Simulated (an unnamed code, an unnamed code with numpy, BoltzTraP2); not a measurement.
# CuI: band edges, effective masses and transport, part 3 of 3

How do electrons and holes move in CuI? Find the band edges, their curvature and the transport coefficients against doping.

unnamed code; DFT LDA, scalar-relativistic, plane waves, PAW.

So far, gap on the ground-state mesh (eV): step 2 (a first look on a coarse mesh) 1.40; step 3 (relaxation, k-mesh 8×8×4) 1.48; step 5 (tighter thresholds) 1.48; step 9 (curvature at the band edges) 1.48.

### Step 10. Boltzmann transport at constant relaxation time

Boltzmann transport with one relaxation time: doping only moves the chemical potential, and τ drops out of the Seebeck and Hall coefficients.

This step: DFT LDA, scalar-relativistic, plane waves, PAW (unnamed code with numpy post-processing).

This step gave:

```yaml
hole_density_of_states_mass_at_300_k: 1.56 m_e, all valleys
electron_density_of_states_mass_at_300_k: 0.193 m_e, all valleys; rough where light
gap_used: 1.481 eV
```

Rigid bands, constant relaxation time; rows that the mesh does not resolve are left out; y agrees with x. Transport, by row, the first 40 of 47 rows:

```csv
T (K),"doping (cm^-3, + holes)",mu - E_VBM (eV),S x (uV/K),S z (uV/K),sigma/tau x (1/(Ω m s)),sigma/tau z (1/(Ω m s)),kappa_e/tau x (W/(m K s)),kappa_e/tau z (W/(m K s)),S² sigma/tau x (W/(m K² s)),S² sigma/tau z (W/(m K² s)),"R_H, B along z (cm³/C)",Lorenz number (1e-8 V²/K²),conductivity mass (m_e),minority/majority carriers,mean S with tau ~ 1/DOS (uV/K)
300,-1.00e21,2.203,-34.2,-41.5,7.14e19,7.64e19,5.17e14,5.57e14,8.35e10,1.31e11,-0.00583,2.42,0.386,4.80e-39,-10.1
300,-3.00e20,2.034,-49.7,-50.9,2.52e19,2.39e19,2.07e14,2.00e14,6.23e10,6.20e10,-0.0198,2.76,0.341,1.10e-35,52.1
300,-1.00e20,1.827,-29.4,-32.4,1.08e19,9.73e18,7.79e13,7.05e13,9.34e9,1.02e10,-0.0613,2.4,0.269,9.80e-32,-8.5
300,-3.00e19,1.649,-60.2,-62,3.95e18,3.38e18,2.70e13,2.32e13,1.43e10,1.30e10,-0.208,2.28,0.225,3.20e-28,-38.7
300,-3.00e18,1.502,-194.1,-196,4.43e17,3.69e17,2.59e12,2.16e12,1.67e10,1.42e10,-2.09,1.95,0.202,9.60e-25,-154.7
300,-1.00e18,1.465,-281.2,-283.3,1.50e17,1.24e17,8.42e11,7.03e11,1.19e10,9.96e9,-6.25,1.88,0.2,1.20e-23,-238.3
300,-1.00e17,1.402,-476.1,-478.3,1.51e16,1.25e16,8.31e10,6.93e10,3.42e9,2.85e9,-62.4,1.84,0.198,1.40e-21,-431.5
300,1.00e17,0.1601,752.5,733.7,5.10e15,3.26e15,2.77e10,1.70e10,2.89e9,1.76e9,25.5,1.79,0.628,1.40e-21,698.6
300,1.00e18,0.1004,554.1,535.4,5.11e16,3.26e16,2.78e11,1.70e11,1.57e10,9.35e9,2.54,1.79,0.627,1.40e-23,500.3
300,3.00e18,0.0716,459.6,441.1,1.54e17,9.77e16,8.35e11,5.10e11,3.24e10,1.90e10,0.841,1.8,0.627,1.50e-24,406
300,1.00e19,0.0391,356.5,338.7,5.14e17,3.24e17,2.81e12,1.71e12,6.53e10,3.72e10,0.247,1.81,0.625,1.30e-25,303.3
300,3.00e19,0.0068,263.7,247.7,1.56e18,9.60e17,8.63e12,5.16e12,1.08e11,5.89e10,0.0776,1.83,0.622,1.20e-26,212
300,1.00e20,-0.0371,167.8,155.9,5.26e18,3.07e18,3.04e13,1.74e13,1.48e11,7.46e10,0.02,1.92,0.622,6.80e-28,120.3
300,3.00e20,-0.0972,95.5,87.6,1.52e19,8.26e18,9.61e13,5.13e13,1.39e11,6.34e10,0.00573,2.1,0.656,2.20e-29,54.2
300,1.00e21,-0.2079,47.6,42,4.20e19,2.07e19,2.93e14,1.44e14,9.54e10,3.66e10,0.00211,2.32,0.807,9.20e-32,10.3
600,-1.00e21,2.189,-70.3,-83,6.94e19,7.54e19,1.02e15,1.15e15,3.43e11,5.19e11,-0.00584,2.48,0.395,6.00e-20,-2.7
600,-3.00e20,2.005,-85.2,-94.1,2.51e19,2.41e19,4.48e14,4.56e14,1.82e11,2.14e11,-0.02,3.03,0.341,7.00e-18,39.9
600,-1.00e20,1.813,-67.4,-72.4,1.06e19,9.54e18,1.68e14,1.56e14,4.80e10,5.00e10,-0.0618,2.67,0.276,8.60e-16,-16.1
600,-3.00e19,1.633,-113.7,-117.6,3.78e18,3.27e18,4.85e13,4.31e13,4.89e10,4.52e10,-0.209,2.16,0.234,9.30e-14,-73.5
600,-1.00e19,1.53,-186.2,-189.5,1.35e18,1.14e18,1.58e13,1.38e13,4.67e10,4.11e10,-0.628,1.97,0.22,2.00e-12,-143.4
600,-3.00e18,1.45,-280.6,-283.8,4.15e17,3.50e17,4.65e12,4.05e12,3.27e10,2.82e10,-2.1,1.89,0.215,3.20e-11,-234.9
600,-1.00e18,1.388,-372.4,-375.5,1.39e17,1.18e17,1.54e12,1.34e12,1.93e10,1.66e10,-6.29,1.86,0.213,3.20e-10,-325.6
600,-1.00e17,1.266,-569.5,-572.6,1.40e16,1.18e16,1.54e11,1.33e11,4.54e9,3.86e9,-62.8,1.85,0.213,3.40e-8,-522.1
600,1.00e17,0.3768,840.6,825.9,4.84e15,2.71e15,5.14e10,2.70e10,3.42e9,1.85e9,20.8,1.75,0.682,3.40e-8,778.2
600,1.00e18,0.2576,642.2,627.5,4.84e16,2.71e16,5.14e11,2.70e11,2.00e10,1.07e10,2.08,1.75,0.682,3.40e-10,579.8
600,3.00e18,0.2006,547.6,533,1.45e17,8.13e16,1.54e12,8.08e11,4.35e10,2.31e10,0.692,1.75,0.683,3.70e-11,485.3
600,1.00e19,0.1375,444.3,429.7,4.83e17,2.70e17,5.15e12,2.69e12,9.54e10,4.99e10,0.207,1.75,0.684,3.30e-12,382
600,3.00e19,0.0784,350.6,336.5,1.44e18,8.03e17,1.55e13,8.08e12,1.78e11,9.09e10,0.0682,1.76,0.687,3.50e-13,288.5
600,1.00e20,0.0082,250.7,237.5,4.76e18,2.59e18,5.23e13,2.68e13,2.99e11,1.46e11,0.0199,1.81,0.698,2.70e-14,189
600,3.00e20,-0.0692,167,155.5,1.36e19,7.15e18,1.58e14,7.89e13,3.81e11,1.73e11,0.00654,1.91,0.736,2.00e-15,105.4
600,1.00e21,-0.187,97,87.2,3.86e19,1.88e19,4.99e14,2.34e14,3.63e11,1.43e11,0.0023,2.14,0.882,6.20e-17,30.5
900,-1.00e21,2.163,-103.9,-120.4,6.68e19,7.41e19,1.52e15,1.75e15,7.21e11,1.07e12,-0.00587,2.56,0.407,2.40e-13,13.3
900,-3.00e20,1.965,-121.7,-137.8,2.44e19,2.41e19,6.90e14,7.38e14,3.61e11,4.57e11,-0.0204,3.23,0.348,1.00e-11,22.9
900,-1.00e20,1.78,-119.1,-130.4,1.00e19,9.24e18,2.78e14,2.80e14,1.43e11,1.57e11,-0.0628,3.17,0.288,3.30e-10,-31.2
900,-3.00e19,1.601,-167.9,-175.8,3.53e18,3.10e18,7.88e13,7.55e13,9.95e10,9.59e10,-0.211,2.55,0.249,1.10e-8,-105
900,-1.00e19,1.482,-244.8,-251.6,1.25e18,1.08e18,2.52e13,2.38e13,7.48e10,6.84e10,-0.634,2.31,0.237,1.50e-7,-185.9
900,-3.00e18,1.376,-342,-348.4,3.82e17,3.30e17,7.43e12,6.96e12,4.47e10,4.00e10,-2.12,2.21,0.232,2.00e-6,-283.6
900,-1.00e18,1.287,-434.7,-441.1,1.28e17,1.10e17,2.47e12,2.30e12,2.43e10,2.15e10,-6.35,2.19,0.23,1.90e-5,-376.3
900,-1.00e17,1.107,-630.8,-637.6,1.29e16,1.11e16,2.78e11,2.46e11,5.13e9,4.51e9,-63.3,2.41,0.23,0.0019,-573.6
900,1.00e17,0.6221,889.4,866.8,4.21e15,2.21e15,1.64e11,1.15e11,3.33e9,1.66e9,20.8,4.62,0.796,0.0019,577.3
```

Mean of the diagonal. Seebeck coefficient against p-type doping:

```csv
p-type doping (cm^-3),300 K (μV/K),600 K (μV/K),900 K (μV/K)
1.0e17,746,836,882
1.0e18,548,637,698
3.0e18,453,543,604
1.0e19,350,439,500
3.0e19,258,346,407
1.0e20,164,246,306
3.0e20,92.9,163,219
1.0e21,45.8,93.7,138
```

The density of states has structure finer than the step of the table below, so its rows give means over 0.2 eV, whole bins alone (the curve runs from -1.5 to 2.98 eV). Peaks (eV: height): -1.40: 13.5.

Density of states against energy, zero at the valence-band maximum; means over each step:

energy (eV), density of states (states/eV/cell) and a bar:
```
     -1.4        9.6 ##############################
     -1.2        7.0 ######################
     -1.0        5.1 ################
     -0.8        3.8 ############
     -0.6        3.0 #########
     -0.4        3.0 #########
     -0.2        0.8 ##
      0.0        0.1 
      0.2        0.0 
      0.4        0.0 
      0.6        0.0 
      0.8        0.0 
      1.0        0.0 
      1.2        0.0 
      1.4        0.0 
      1.6        0.0 
      1.8        0.0 
      2.0        0.2 #
      2.2        0.6 ##
      2.4        1.4 ####
      2.6        2.1 #######
      2.8        3.1 ##########
```

Settings: bands on 14×14×10 points, 1384 star functions (5 a point), sums on 81×81×55; no shift of the gap.

The thermal density-of-states mass of electrons, 0.19 mₑ, agrees with 0.18 mₑ from the curvature and the valley count.

### Step 11. The same bands in BoltzTraP2

A public code on the same bands checks the own sums.

This step: DFT LDA, scalar-relativistic, plane waves, PAW; rigid bands, constant relaxation time (BoltzTraP2 26.3.1).

On the command line:

```
btp2 -vv -n 2 interpolate -m 5 -e -0.2 -E 0.2 boltztrap.boltztrap
btp2 -vv -n 2 integrate interpolation.bt2 300:1000:300
```

Numbers of over 12 decimals in the logs are rounded to 6 here.

What it wrote:

```text
[... loader messages cut ...]
INFO    │ successfully loaded a VASP calculation
INFO    │ Fermi energy: 0.386850
INFO    │ Number of independent second-order linear response tensors: 2
INFO    │ Nvalence (before BANDANA) = 72.0
INFO    │ BANDANA output
INFO    │ 21 0.129774 0.206039 True
INFO    │ 22 0.170122 0.212627 True
INFO    │ 23 0.183123 0.212874 True
INFO    │ 24 0.204664 0.237581 True
INFO    │ 25 0.206028 0.237581 True
INFO    │ 26 0.241565 0.266765 True
INFO    │ 27 0.251536 0.273451 True
INFO    │ 28 0.260409 0.275537 True
INFO    │ 29 0.263357 0.290928 True
INFO    │ 30 0.273370 0.298535 True
INFO    │ 31 0.273370 0.300952 True
INFO    │ 32 0.282867 0.325307 True
INFO    │ 33 0.282867 0.327244 True
INFO    │ 34 0.307529 0.359644 True
INFO    │ 35 0.307529 0.359644 True
INFO    │ 36 0.414055 0.509760 True
INFO    │ 37 0.433961 0.509760 True
INFO    │ 38 0.447351 0.548195 True
INFO    │ 39 0.447351 0.574568 True
INFO    │ 40 0.533678 0.713176 True
INFO    │ 41 0.539420 0.713176 True
INFO    │ 42 0.570857 0.731105 True
INFO    │ 43 0.575029 0.731105 True
INFO    │ Nvalence (after BANDANA chops off low and high lying bands) = 30.0
INFO    │ there are 216 irreducible k points in the input
INFO    │ 1080 irreducible k points have been requested
INFO    │ 16 unique rotations
INFO    │ 17280 total k points in the sphere
INFO    │ 1307 irreducible k points have been generated
INFO    │ the interpolation took 0.153 s
INFO    │ about to save the results to <dir>
INFO    │ saving the results took 0.111 s
INFO    │ successfully loaded a BT2 calculation
INFO    │ Fermi energy: 0.386850
INFO    │ sucessfully loaded interpolation.bt2
INFO    │ rebuilding the bands took 0.617 s
INFO    │ computing the DOS took 0.381 s
INFO    │ smoothing the DOS took 0.000699 s
INFO    │ Temperatures: [300. 600. 900.]
INFO    │ Fermi level from DFT: 0.386850
INFO    │ Refined Fermi level: 0.386874
INFO    │ Intrinsic chemical potential for each T: [0.38687427 0.38687427 0.38687427]
INFO    │ Chemical potentials: [0.15639105 0.15686579 0.15734052 ... 0.70518322 0.70565796 0.70613269]
INFO    │ computing the FD moments took 0.411 s
INFO    │ trace output file: interpolation.trace
INFO    │ conductivity/seebeck output file: interpolation.condtens
INFO    │ Hall coefficient output file: interpolation.halltens
INFO    │ JSON output file: interpolation.btj
```

Wall time 5.4 s (2 threads of Arm Neoverse V2, shared host); peak memory 0.64 GiB.

Resolved: 1.6 or more steps of the interpolation mesh to the thermal or Fermi wavevector, and some 400 points in the thermal shell; interpolated between the rows of .condtens and .halltens to the stated doping; y agrees with x. Transport, by row:

```csv
T (K),"doping (cm^-3, + holes)",mu - E_VBM (eV),S x (uV/K),S z (uV/K),sigma/tau x (1/(Ω m s)),sigma/tau z (1/(Ω m s)),kappa_e/tau x (W/(m K s)),kappa_e/tau z (W/(m K s)),"R_H xyz, B along z (cm³/C)",resolved by the mesh
300,-1.00e21,2.204,-38.2,-44.9,7.33e19,8.15e19,4.93e14,5.06e14,-0.00559,no
300,-3.00e20,2.033,-45.1,-33.7,2.44e19,2.58e19,2.15e14,2.01e14,-0.0205,no
300,-1.00e20,1.825,-17.2,-14.8,1.13e19,9.92e18,7.61e13,7.25e13,-0.0599,no
300,-3.00e19,1.648,-63.4,-55.7,4.42e18,3.74e18,2.14e13,1.93e13,-0.186,no
300,-1.00e19,1.556,-101.2,-108.7,1.39e18,1.11e18,9.62e12,8.43e12,-0.643,no
300,-1.00e18,1.465,-296.8,-265.2,1.50e17,1.44e17,6.39e11,7.45e11,-6.25,no
300,1.00e18,0.0998,559.5,537.5,5.13e16,3.28e16,2.44e11,1.66e11,1.95,no
300,1.00e19,0.0385,359.9,340.6,5.21e17,3.27e17,2.51e12,1.67e12,0.196,no
300,3.00e19,0.0062,263.2,249.2,1.60e18,9.71e17,7.98e12,5.04e12,0.0664,no
300,1.00e20,-0.0375,159.5,155.1,5.39e18,3.11e18,3.11e13,1.71e13,0.0208,no
300,3.00e20,-0.0977,102.3,85.8,1.45e19,8.22e18,1.01e14,5.25e13,0.00587,no
300,1.00e21,-0.2079,46.1,41.8,4.04e19,2.10e19,3.17e14,1.39e14,0.00218,no
600,-1.00e21,2.189,-70.9,-84.3,6.94e19,7.56e19,1.02e15,1.12e15,-0.00585,yes
600,-3.00e20,2.005,-84.7,-91.5,2.49e19,2.46e19,4.46e14,4.44e14,-0.0202,no
600,-1.00e20,1.812,-66.4,-67.5,1.06e19,9.64e18,1.64e14,1.56e14,-0.0614,no
600,-3.00e19,1.632,-112.3,-117.4,3.79e18,3.27e18,4.79e13,4.30e13,-0.208,no
600,-1.00e19,1.529,-185.7,-189.2,1.34e18,1.14e18,1.58e13,1.42e13,-0.631,no
600,-1.00e18,1.387,-373.4,-369.2,1.39e17,1.21e17,1.49e12,1.43e12,-6.29,no
600,1.00e18,0.2572,641.7,627.1,4.86e16,2.72e16,5.16e11,2.68e11,2.01,yes
600,1.00e19,0.1371,443.8,429.3,4.85e17,2.71e17,5.19e12,2.69e12,0.201,yes
600,3.00e19,0.078,350,336,1.45e18,8.06e17,1.57e13,8.07e12,0.0672,yes
600,1.00e20,0.0078,250.3,236.9,4.77e18,2.60e18,5.30e13,2.69e13,0.0202,yes
600,3.00e20,-0.0695,168,155.1,1.36e19,7.15e18,1.59e14,7.93e13,0.00669,no
600,1.00e21,-0.1871,96.9,87.1,3.86e19,1.88e19,4.99e14,2.33e14,0.00231,yes
900,-1.00e21,2.163,-104.5,-121,6.67e19,7.39e19,1.52e15,1.75e15,-0.00588,yes
900,-3.00e20,1.965,-121.7,-137.7,2.43e19,2.41e19,6.91e14,7.34e14,-0.0205,yes
900,-1.00e20,1.779,-118.8,-128.8,1.00e19,9.26e18,2.76e14,2.80e14,-0.0629,no
900,-3.00e19,1.6,-167.3,-175.7,3.52e18,3.10e18,7.85e13,7.51e13,-0.212,no
900,-1.00e19,1.481,-244.3,-251,1.24e18,1.08e18,2.51e13,2.39e13,-0.636,yes
900,-1.00e18,1.286,-434.5,-438.6,1.28e17,1.11e17,2.43e12,2.34e12,-6.36,no
900,1.00e18,0.4433,703.3,688.1,4.18e16,2.19e16,6.76e11,3.30e11,2.22,yes
900,1.00e19,0.2641,505.4,490.3,4.18e17,2.18e17,6.69e12,3.24e12,0.223,yes
900,3.00e19,0.1774,411.5,396.5,1.25e18,6.49e17,2.00e13,9.70e12,0.0744,yes
900,1.00e20,0.0789,310.4,295.8,4.10e18,2.11e18,6.66e13,3.21e13,0.0225,yes
900,3.00e20,-0.0199,223.3,209.4,1.18e19,5.92e18,1.97e14,9.39e13,0.00769,yes
900,1.00e21,-0.1516,142.2,130.1,3.41e19,1.63e19,6.07e14,2.83e14,0.00259,yes
```

Where its mesh resolves the carriers it lies within 1 µV/K of the own sums, in the mean over directions.

### Step 12. Summary of results

| Quantity | Value |
| --- | --- |
| gap | 1.481 eV, direct |
| valence-band maximum | Γ |
| conduction-band minimum | Γ |
| electron masses (mₑ) | 0.17, 0.17, 0.214 |
| hole masses along [100], from the top branch down (mₑ) | 4.91, 0.175 |
| hole masses along [001], from the top branch down (mₑ) | 0.77, 0.77 |
| Seebeck coefficient at 300 K, p-type 1e19 cm⁻³ (x, y, z) | 356, 356, 339 µV/K |

In words: CuI has a direct gap of 1.48 eV at this level, from Γ to Γ, with conductivity masses of 0.18 mₑ (from the curvature) for electrons and 0.63 mₑ (thermal average) for holes. The valence top is 2-fold degenerate, so holes have several branches whose masses depend on direction. At 1e20 cm⁻³ and 300 K the power factor over τ is larger for holes, by a factor of 13; equal relaxation times are assumed, which favours heavy bands. BoltzTraP2 and the finer own interpolation differ by 0 µV/K in the median over 15 shared points, 1 at most. Between 1e17 and 1e18 cm⁻³ the Seebeck coefficient of holes falls by 198 µV/K, the (k/e) ln 10 = 198 µV/K a decade of a non-degenerate gas. Semilocal functionals usually give gaps that are too small, and light masses that are too light along with them. Spin–orbit coupling is left out, which can shift and split bands of the heavier elements.

[Launcher and loader lines and one remark on files are left out of these logs.]

[Logs are printed without paths, hosts, clocks, repeated set-up lines and the standing remarks that a program may print on its own settings, such as how far it seeks lower states.]

[Hosts, paths, dates, database ids (printed as entryN), source tags and the programs' standing remarks are cut or masked in the printed files.]
